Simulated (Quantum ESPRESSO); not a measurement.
**H4IN (P4/nmm): modes at Γ and the response to a field**

Aim: the zone-centre modes of H4IN (P4/nmm).

Method: DFT LDA, scalar-relativistic, plane waves, PseudoDojo norm-conserving pseudopotentials, in Quantum ESPRESSO 7.5.

## 1. The structure

The structure is tetragonal, space group P4/nmm (No. 129). Conventional cell: a = 6.149 Å, b = 6.149 Å, c = 4.414 Å, α = 90.00°, β = 90.00°, γ = 90.00°. H has 1 N at 1.03 Å nearest. Nearest to I lie 4 H at 2.63 Å. N has 4 H at 1.03 Å nearest. Farther neighbours and most contacts between anions are not listed.

## 2. A first look

Before anything dear is run, a loose run with smearing shows whether this is a metal and how far the cell is from rest.

probe.in reads:

```
 &control
    calculation='scf',
    prefix='x',
    outdir='./tmp',
    pseudo_dir='./pseudo',
    tprnfor=.true.,
    tstress=.true.,
    verbosity='high',
 /
 &system
    ibrav=0,
    nat=12,
    ntyp=3,
    ecutwfc=84.0,
    occupations='smearing',
    smearing='gaussian',
    degauss=0.01,
 /
 &electrons
    conv_thr=1.0d-07,
    mixing_beta=0.7,
    electron_maxstep=100,
 /
ATOMIC_SPECIES
 H       1.0080  H.upf
 I     126.9045  I.upf
 N      14.0070  N.upf
CELL_PARAMETERS angstrom
     6.149453290    0.000000000    0.000000000
     0.000000000    6.149453290    0.000000000
     0.000000000    0.000000000    4.413681110
ATOMIC_POSITIONS crystal
 H      0.362435470   0.500000000   0.134691730
 H      0.637564530   0.500000000   0.134691730
 H      0.862435470   0.000000000   0.865308270
 H      0.137564530   0.000000000   0.865308270
 H      0.500000000   0.362435470   0.865308270
 H      0.500000000   0.637564530   0.865308270
 H      0.000000000   0.862435470   0.134691730
 H      0.000000000   0.137564530   0.134691730
 I      0.000000000   0.500000000   0.451473300
 I      0.500000000   0.000000000   0.548526700
 N      0.500000000   0.500000000   0.000000000
 N      0.000000000   0.000000000   0.000000000
K_POINTS automatic
 4 4 4 0 0 0
```

Command:

```
$ OMP_NUM_THREADS=1 mpirun -n 8 pw.x -nk 8 -in probe.in > probe.out
```

The log of the run:

```text
[banners, grids, parts of the stress and lines that vanish by symmetry left out]
Program PWSCF v.7.5
     Message from routine setup:
     using ibrav=0 with symmetry is DISCOURAGED, use correct ibrav instead
[...]
kinetic-energy cutoff     =      84.0000  Ry
     charge density cutoff     =     336.0000  Ry
     scf convergence threshold =      1.0E-07
[...]
Exchange-correlation= SLA  PW   NOGX NOGC
                           (   1   4   0   0   0   0   0)
[...]
16 Sym. Ops., with inversion, found ( 8 have fractional translation)
[...]
(     0          1          0      )
                  (     0          0          1      )
[...]
(  0.0000000  1.0000000  0.0000000 )
                  (  0.0000000  0.0000000  1.0000000 )
[...]
(     0         -1          0      )
[...]
atom    2 type  1   force =     0.01714165   -0.00000000    0.01194965
     atom    3 type  1   force =    -0.01714165    0.00000000   -0.01194965
     atom    4 type  1   force =     0.01714165    0.00000000   -0.01194965
     atom    5 type  1   force =     0.00000000   -0.01714165   -0.01194965
     atom    6 type  1   force =     0.00000000    0.01714165   -0.01194965
     atom    7 type  1   force =     0.00000000   -0.01714165    0.01194965
     atom    8 type  1   force =     0.00000000    0.01714165    0.01194965
     atom    9 type  2   force =     0.00000000    0.00000000   -0.00625782
     atom   10 type  2   force =     0.00000000    0.00000000    0.00625782
     atom   11 type  3   force =     0.00000000    0.00000000    0.00000000
     atom   12 type  3   force =     0.00000000    0.00000000    0.00000000
[...]
Total force =     0.059761     Total SCF correction =     0.000100
[...]
total   stress  (Ry/bohr**3)                   (kbar)     P=       -3.93
[...]
XML data file, charge density, pseudopotentials, collected wavefunctions

   JOB DONE.

[key lines of the parts left out:]
!    total energy              =    -103.11679577 Ry
the Fermi energy is     2.1928 ev
convergence has been achieved in   8 iterations
```

Wall time 12 s (8 MPI ranks of Arm Neoverse V2, shared host); 99 s of CPU time.

Numbers from this step:

```yaml
volume_per_atom: 13.91 Å³
pressure: -0.3933 GPa
gap_on_the_k_mesh: 3.387 eV
```

A gap of 3.4 eV opens on this mesh, so the crystal is taken as an insulator; the start stands at -0.39 GPa.

## 3. Relaxing the cell and atoms

The relaxation runs at a cutoff a fifth above that of the response, since stress converges more slowly with the basis than frequencies do. Forces and stress are brought to rest with tight thresholds.

relax.in, as its differences from probe.in of step 2:

```diff
@@ -1,3 +1,3 @@
  &control
-    calculation='scf',
+    calculation='vc-relax',
     prefix='x',
@@ -7,3 +7,5 @@
     tstress=.true.,
-    verbosity='high',
+    forc_conv_thr=2.0d-05,
+    etot_conv_thr=1.0d-07,
+    nstep=40,
  /
@@ -13,11 +15,15 @@
     ntyp=3,
-    ecutwfc=84.0,
-    occupations='smearing',
-    smearing='gaussian',
-    degauss=0.01,
+    ecutwfc=101,
+    occupations='fixed',
+    nbnd=18,
  /
  &electrons
-    conv_thr=1.0d-07,
+    conv_thr=1.0d-11,
     mixing_beta=0.7,
     electron_maxstep=100,
+ /
+ &ions
+ /
+ &cell
+    press_conv_thr=0.2,
  /
```

Command:

```
$ OMP_NUM_THREADS=1 mpirun -n 8 pw.x -nk 8 -in relax.in > relax.out
```

The log of the run:

```text
[banners, grids, parts of the stress and lines that vanish by symmetry left out]
[banner, memory and clock lines left out]
Program PWSCF v.7.5

[...]
kinetic-energy cutoff     =     101.0000  Ry
     charge density cutoff     =     404.0000  Ry
     scf convergence threshold =      1.0E-11
[...]
energy convergence thresh.=      1.0E-07
     force convergence thresh. =      2.0E-05
     press convergence thresh. =      2.0E-01
     Exchange-correlation= SLA  PW   NOGX NOGC
                           (   1   4   0   0   0   0   0)
[...]
16 Sym. Ops., with inversion, found ( 8 have fractional translation)
[...]
number of k points=    18
[...]
c_bands:  1 eigenvalues not converged
[...]
End of self-consistent calculation
[...]
highest occupied, lowest unoccupied level (ev):     0.9047    4.2917
!    total energy              =    -103.11689387 Ry
[...]
convergence has been achieved in  14 iterations
[...]
atom    1 type  1   force =    -0.01711675    0.00000000    0.01193239
     atom    2 type  1   force =     0.01711675   -0.00000000    0.01193239
     atom    3 type  1   force =    -0.01711675   -0.00000000   -0.01193239
     atom    4 type  1   force =     0.01711675    0.00000000   -0.01193239
     atom    5 type  1   force =     0.00000000   -0.01711675   -0.01193239
     atom    6 type  1   force =    -0.00000000    0.01711675   -0.01193239
     atom    7 type  1   force =     0.00000000   -0.01711675    0.01193239
     atom    8 type  1   force =     0.00000000    0.01711675    0.01193239
     atom    9 type  2   force =     0.00000000    0.00000000   -0.00625589
     atom   10 type  2   force =     0.00000000    0.00000000    0.00625589
     atom   11 type  3   force =     0.00000000    0.00000000    0.00000000
     atom   12 type  3   force =     0.00000000    0.00000000    0.00000000
     Total force =     0.059676     Total SCF correction =     0.000002
[...]
total   stress  (Ry/bohr**3)                   (kbar)     P=       -3.83
[...]
number of bfgs steps    =   0
[...]
CELL_PARAMETERS (angstrom)
[...]
ATOMIC_POSITIONS (crystal)
H                0.3609625272        0.5000000000        0.1361223610
H                0.6390374728        0.5000000000        0.1361223610
H                0.8609625272       -0.0000000000        0.8638776390
H                0.1390374728        0.0000000000        0.8638776390
[...]
New effective cutoffs (rho, wfc):  404.60  101.15
[...]
End of self-consistent calculation
[...]
highest occupied, lowest unoccupied level (ev):     0.8924    4.2925
!    total energy              =    -103.11937467 Ry
[...]
convergence has been achieved in  10 iterations
[...]
atom    1 type  1   force =    -0.00544134    0.00000000    0.00352734
     atom    2 type  1   force =     0.00544134    0.00000000    0.00352734
[...]
Total force =     0.020400     Total SCF correction =     0.000002
[...]
total   stress  (Ry/bohr**3)                   (kbar)     P=      -13.40
[...]
number of bfgs steps    =   1
[...]
CELL_PARAMETERS (angstrom)
[...]
ATOMIC_POSITIONS (crystal)
[...]
New effective cutoffs (rho, wfc):  408.01  102.00
[...]
End of self-consistent calculation
[...]
highest occupied, lowest unoccupied level (ev):     0.9490    4.4031
!    total energy              =    -103.12129745 Ry
[...]
atom    2 type  1   force =    -0.00011932    0.00000000    0.00161528
     atom    3 type  1   force =     0.00011932    0.00000000   -0.00161528
     atom    4 type  1   force =    -0.00011932    0.00000000   -0.00161528
[...]
Total force =     0.004582     Total SCF correction =     0.000001
[...]
total   stress  (Ry/bohr**3)                   (kbar)     P=        0.44
[...]
number of bfgs steps    =  13
[...]
highest occupied, lowest unoccupied level (ev):     1.6853    5.5085
!    total energy              =    -103.12734446 Ry
[...]
convergence has been achieved in   7 iterations
[...]
Total force =     0.002779     Total SCF correction =     0.000001
[...]
total   stress  (Ry/bohr**3)                   (kbar)     P=       -0.25
[...]
number of bfgs steps    =  14
[...]
highest occupied, lowest unoccupied level (ev):     1.6851    5.5083
!    total energy              =    -103.12735696 Ry
[...]
convergence has been achieved in   6 iterations
[...]
Total force =     0.002269     Total SCF correction =     0.000001
[...]
total   stress  (Ry/bohr**3)                   (kbar)     P=       -0.51
[...]
number of bfgs steps    =  15
[...]
highest occupied, lowest unoccupied level (ev):     1.6861    5.5071
!    total energy              =    -103.12736416 Ry
[...]
convergence has been achieved in   6 iterations
[...]
Total force =     0.001614     Total SCF correction =     0.000001
[...]
total   stress  (Ry/bohr**3)                   (kbar)     P=       -0.44
[...]
number of bfgs steps    =  22
[...]
New effective cutoffs (rho, wfc):  437.98  109.50
[...]
number of bfgs steps    =  23
[...]
CELL_PARAMETERS (angstrom)
[...]
ATOMIC_POSITIONS (crystal)
[...]
New effective cutoffs (rho, wfc):  437.99  109.51
[...]
End of self-consistent calculation
[...]
highest occupied, lowest unoccupied level (ev):     1.7455    5.5278
!    total energy              =    -103.12739995 Ry
[...]
convergence has been achieved in   5 iterations
[...]
Total force =     0.000010     Total SCF correction =     0.000000
[...]
total   stress  (Ry/bohr**3)                   (kbar)     P=       -0.00
[...]
bfgs converged in  25 scf cycles and  24 bfgs steps
[...]
End of BFGS Geometry Optimization
     Final enthalpy           =    -103.1273999545 Ry
     File ./tmp/x.bfgs deleted, as requested
[...]
CELL_PARAMETERS (angstrom)
[...]
ATOMIC_POSITIONS (crystal)
[...]
N                0.5000000000        0.5000000000        0.0000000000
N                0.0000000000        0.0000000000        0.0000000000
[...]
Final scf calculation at the relaxed structure.
[...]
kinetic-energy cutoff     =     101.0000  Ry
     charge density cutoff     =     404.0000  Ry
     scf convergence threshold =      1.8E-13
[...]
press convergence thresh. =      2.0E-01
     Exchange-correlation= SLA  PW   NOGX NOGC
                           (   1   4   0   0   0   0   0)
[...]
16 Sym. Ops., with inversion, found ( 8 have fractional translation)
[...]
number of k points=    18
[...]
c_bands:  2 eigenvalues not converged
[...]
End of self-consistent calculation
[...]
highest occupied, lowest unoccupied level (ev):     1.7456    5.5278
!    total energy              =    -103.12735478 Ry
[...]
convergence has been achieved in  19 iterations
[...]
atom   11 type  3   force =     0.00000000    0.00000000   -0.00000000
     atom   12 type  3   force =     0.00000000    0.00000000    0.00000000
     Total force =     0.000010     Total SCF correction =     0.000000
[...]
total   stress  (Ry/bohr**3)                   (kbar)     P=       -0.00
[...]
XML data file, charge density, pseudopotentials, collected wavefunctions
```

Run time: 6.1 min. Hardware: 8 MPI ranks.

Relaxation path (22 of 26):

| step | energy less that of the first step (eV) | largest force (eV/Å) | volume (Å³) |
| --- | --- | --- | --- |
| 1 | 0.0000 | 0.5365 | 166.91 |
| 2 | -0.0338 | 0.1667 | 166.58 |
| 3 | -0.0599 | 0.1378 | 164.62 |
| 5 | -0.1155 | 0.1799 | 157.34 |
| 6 | -0.1311 | 0.1147 | 151.80 |
| 7 | -0.1330 | 0.0950 | 152.03 |
| 8 | -0.1340 | 0.0890 | 152.02 |
| 9 | -0.1347 | 0.0810 | 151.92 |
| 11 | -0.1370 | 0.0926 | 151.18 |
| 12 | -0.1390 | 0.0960 | 150.40 |
| 13 | -0.1411 | 0.0731 | 149.18 |
| 14 | -0.1419 | 0.0416 | 148.57 |
| 15 | -0.1422 | 0.0253 | 148.42 |
| 16 | -0.1424 | 0.0206 | 148.43 |
| 18 | -0.1425 | 0.0058 | 148.43 |
| 19 | -0.1426 | 0.0091 | 148.38 |
| 20 | -0.1427 | 0.0167 | 148.28 |
| 21 | -0.1428 | 0.0190 | 148.19 |
| 22 | -0.1429 | 0.0147 | 148.08 |
| 24 | -0.1429 | 0.0011 | 148.06 |
| 25 | -0.1429 | 0.0001 | 148.07 |
| 26 | -0.1423 | 0.0001 | 148.07 |

| conventional cell, symmetrised | before | after | change |
| --- | --- | --- | --- |
| a (Å) | 6.149 | 5.905 | -4.0 % |
| b (Å) | 6.149 | 5.905 | -4.0 % |
| c (Å) | 4.414 | 4.246 | -3.8 % |
| volume (Å³/atom) | 13.91 | 12.34 | -11.3 % |

The atoms that moved most (Å, as changes of fractional coordinates times the final cell):

| atom | dx | dy | dz | length |
| --- | --- | --- | --- | --- |
| I10 | 0.000 | 0.000 | -0.056 | 0.056 |
| I9 | 0.000 | 0.000 | 0.056 | 0.056 |
| H1 | -0.046 | 0.000 | 0.032 | 0.056 |
| H4 | 0.046 | 0.000 | -0.032 | 0.056 |
| H8 | 0.000 | 0.046 | 0.032 | 0.056 |
| H5 | 0.000 | -0.046 | -0.032 | 0.056 |
| H3 | -0.046 | 0.000 | -0.032 | 0.056 |
| H2 | 0.046 | 0.000 | 0.032 | 0.056 |

The last row of the table of steps is pw.x's closing run on a basis chosen anew for the final cell, so its energy can jump.

Read from the output:

* volume per atom: 12.34 Å³
* pressure: -6.67e-4 GPa
* gap on the k-mesh: 3.782 eV

The volume changes by -11.3 % from the cell with which this run began.

## 4. Ground state

Perturbation theory inherits every error of the wavefunctions, so the threshold is set near the limit of the arithmetic. With a gap, occupations are fixed, which also allows the response to an electric field.

scf.in reads:

```
 &control
    calculation='scf',
    prefix='x',
    outdir='./tmp',
    pseudo_dir='./pseudo',
    tprnfor=.true.,
    tstress=.true.,
 /
 &system
    ibrav=0,
    nat=12,
    ntyp=3,
    ecutwfc=84.0,
    occupations='fixed',
    nbnd=18,
 /
 &electrons
    conv_thr=1.0d-12,
    mixing_beta=0.7,
    electron_maxstep=100,
 /
ATOMIC_SPECIES
 H       1.0080  H.upf
 I     126.9045  I.upf
 N      14.0070  N.upf
CELL_PARAMETERS angstrom
     5.905350325    0.000000000    0.000000000
     0.000000000    5.905350325    0.000000000
     0.000000000    0.000000000    4.246022686
ATOMIC_POSITIONS crystal
 H      0.354702549   0.500000000   0.142329282
 H      0.645297451   0.500000000   0.142329282
 H      0.854702549   0.000000000   0.857670718
 H      0.145297451   0.000000000   0.857670718
 H      0.500000000   0.354702549   0.857670718
 H      0.500000000   0.645297451   0.857670718
 H      0.000000000   0.854702549   0.142329282
 H      0.000000000   0.145297451   0.142329282
 I      0.000000000   0.500000000   0.464709815
 I      0.500000000   0.000000000   0.535290185
 N      0.500000000   0.500000000   0.000000000
 N      0.000000000   0.000000000   0.000000000
K_POINTS automatic
 4 4 4 0 0 0
```

Command:

```
$ OMP_NUM_THREADS=1 mpirun -n 8 pw.x -nk 8 -in scf.in > scf.out
```

The log of the run:

```text
[banners, grids, parts of the stress and lines that vanish by symmetry left out]
[banner, memory and clock lines left out]
Program PWSCF v.7.5

[...]
kinetic-energy cutoff     =      84.0000  Ry
     charge density cutoff     =     336.0000  Ry
     scf convergence threshold =      1.0E-12
[...]
Exchange-correlation= SLA  PW   NOGX NOGC
                           (   1   4   0   0   0   0   0)
[...]
16 Sym. Ops., with inversion, found ( 8 have fractional translation)
[...]
number of k points=    18
[...]
End of self-consistent calculation
[...]
highest occupied, lowest unoccupied level (ev):     1.7456    5.5279
!    total energy              =    -103.12725596 Ry
[...]
convergence has been achieved in  17 iterations
[...]
atom    1 type  1   force =     0.00000056   -0.00000000    0.00000354
     atom    2 type  1   force =    -0.00000056   -0.00000000    0.00000354
     atom    3 type  1   force =     0.00000056   -0.00000000   -0.00000354
     atom    4 type  1   force =    -0.00000056    0.00000000   -0.00000354
     atom    5 type  1   force =    -0.00000000    0.00000056   -0.00000354
     atom    6 type  1   force =    -0.00000000   -0.00000056   -0.00000354
     atom    7 type  1   force =    -0.00000000    0.00000056    0.00000354
     atom    8 type  1   force =     0.00000000   -0.00000056    0.00000354
     atom    9 type  2   force =     0.00000000    0.00000000    0.00000126
     atom   10 type  2   force =     0.00000000    0.00000000   -0.00000126
     atom   11 type  3   force =     0.00000000    0.00000000    0.00000000
     atom   12 type  3   force =     0.00000000    0.00000000    0.00000000
     Total force =     0.000010     Total SCF correction =     0.000000
[...]
total   stress  (Ry/bohr**3)                   (kbar)     P=       -0.02
[...]
XML data file, charge density, pseudopotentials, collected wavefunctions
```

It took 20 s on 8 MPI ranks.

Numbers from this step:

```yaml
pressure: -0.001667 GPa
```

The cell stands at -0.0017 GPa, close enough for phonons.

[end of part 1 of 3]

[Host names and launcher messages were left out of these logs when they were recorded.]

[Logs are printed without paths, hosts, clocks, repeated set-up lines and the standing remarks that a program may print on its own settings, such as how far it seeks lower states.]

[Hosts, paths, dates, database ids (printed as entryN), source tags and the programs' standing remarks are cut or masked in the printed files.]
